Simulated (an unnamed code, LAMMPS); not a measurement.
**What do other settings change for Li+ FSI- in a fluorinated ether (TTE) at 300 K (100 atoms)?**

Density of this cell: 1.57 g/cm³. The cell holds 100 atoms: 42 F, 25 C, 9 O, 20 H, 1 N, 2 S and 1 Li. Cell: a = 11.246 Å, b = 11.246 Å, c = 11.246 Å, α = 90.0°, β = 90.0°, γ = 90.0°. 5 a fluorinated ether (TTE), 1 Li+, 1 FSI- placed at random, at 1.57 g/cm³; overlaps pushed apart, then 10 ps at 550 K with Joung-Cheatham ions (J. Phys. Chem. B 112, 9020 (2008)); MMFF94 bonds, angles, torsions, charges and radii (Halgren, J. Comput. Chem. 17, 490 (1996)) in harmonic and 12-6 forms; charges of ions scaled by 0.8. Snapshot after 30 ps at 300 K and fixed volume.

Geometry: as built.

Reference run: Kohn-Sham DFT, PBE+D3(BJ), PAW (set soft_2), plane waves (unnamed code), cutoff 420 eV, Γ point, gaussian smearing of 0.025 eV.

| Quantity | Value |
| --- | --- |
| r.m.s. force component | 1.018 eV/Å |
| pressure | 1.062 GPa |
| gap (highest filled to lowest empty level) | 5.334 eV |
| SCF cycles | 9 |
| time | 56 s on 4 threads of Arm Neoverse N1, shared host |

Q: Estimate how much each variant changes the results, and its time and memory.
- support functions low
- functional BLYP+D3(BJ)
- cutoff 250 eV
- support functions medium
- dispersion D3(BJ)+ATM
- own harder PAW set (1050 eV)
- scf.algorithm = "direct_min", scf.occupations.method = "tetrahedron_uncorrected" and scf.occupations.width removed

Each row is set against the plane-wave reference (Kohn-Sham DFT, PBE+D3(BJ), PAW (set soft_2), plane waves; r.m.s. force component 1.02 eV/Å). Energies are set beside the reference only for runs with its functional, potentials and electron count. The program adds a Pulay correction for the finite basis to its stress, so pressure follows the cutoff otherwise than in a code without one. Times are for 4 threads of Arm Neoverse N1, shared host. The reference's time includes ELF and grids, which some other runs skip.

```csv
run,"Δ force, r.m.s. (meV/Å)",share of r.m.s. force (%),Δ energy (meV/atom),Δ pressure (GPa),Δ gap (eV),cycles,time,host memory (GiB)
reference,-,-,-,-,-,9,56 s,1.8
support functions low,5.56,0.546,-6.62,-0.0209,7.0e-4,14,8.2 min,3.9
functional BLYP+D3(BJ),174,17.0,-,0.955,0.0308,13,75 s,1.8
cutoff 250 eV,376,36.9,1509,2.52,-0.0959,10,33 s,0.99
support functions medium,5.55,0.545,-6.62,-0.0218,0,16,9.5 min,4.2
dispersion D3(BJ)+ATM,0.361,0.0355,-,0.0333,0,9,61 s,1.8
own harder PAW set (1050 eV),16.4,1.61,-,0.0661,0.0022,14,4.1 min,6.3
"scf.algorithm = "direct_min", scf.occupations.method = "tetrahedron_uncorrected" and scf.occupations.width removed",0.017,0.0017,0,0,1.0e-4,8,3.7 min,2.0
```

Among the changes of functional, dispersion, potentials or spin set against this reference, functional BLYP+D3(BJ) moves the forces most, by 174 meV/Å r.m.s. (17 %). Among numerical settings the force difference runs from 0.017 meV/Å (scf.algorithm = "direct_min", scf.occupations.method = "tetrahedron_uncorrected" and scf.occupations.width removed) to 376 meV/Å (cutoff 250 eV). At 100 atoms the fastest of the runs at a preset level, support functions low, takes roughly 8.7 times the time of plane waves (whose run also made extra analyses, so the like-for-like ratio is larger), in 14 SCF cycles against 9. Differences between support functions and plane waves include what basis error the plane-wave run still has. 

[Logs are printed without paths, hosts, clocks, repeated set-up lines and the standing remarks that a program may print on its own settings, such as how far it seeks lower states.]

[Hosts, paths, dates, database ids (printed as entryN), source tags and the programs' standing remarks are cut or masked in the printed files.]

[The MMFF94 radii named for the starting cell were scaled by 0.96; in molecules described by MMFF94, hydrogen bound to N, O or S took a small fixed 12-6 site in their place.]
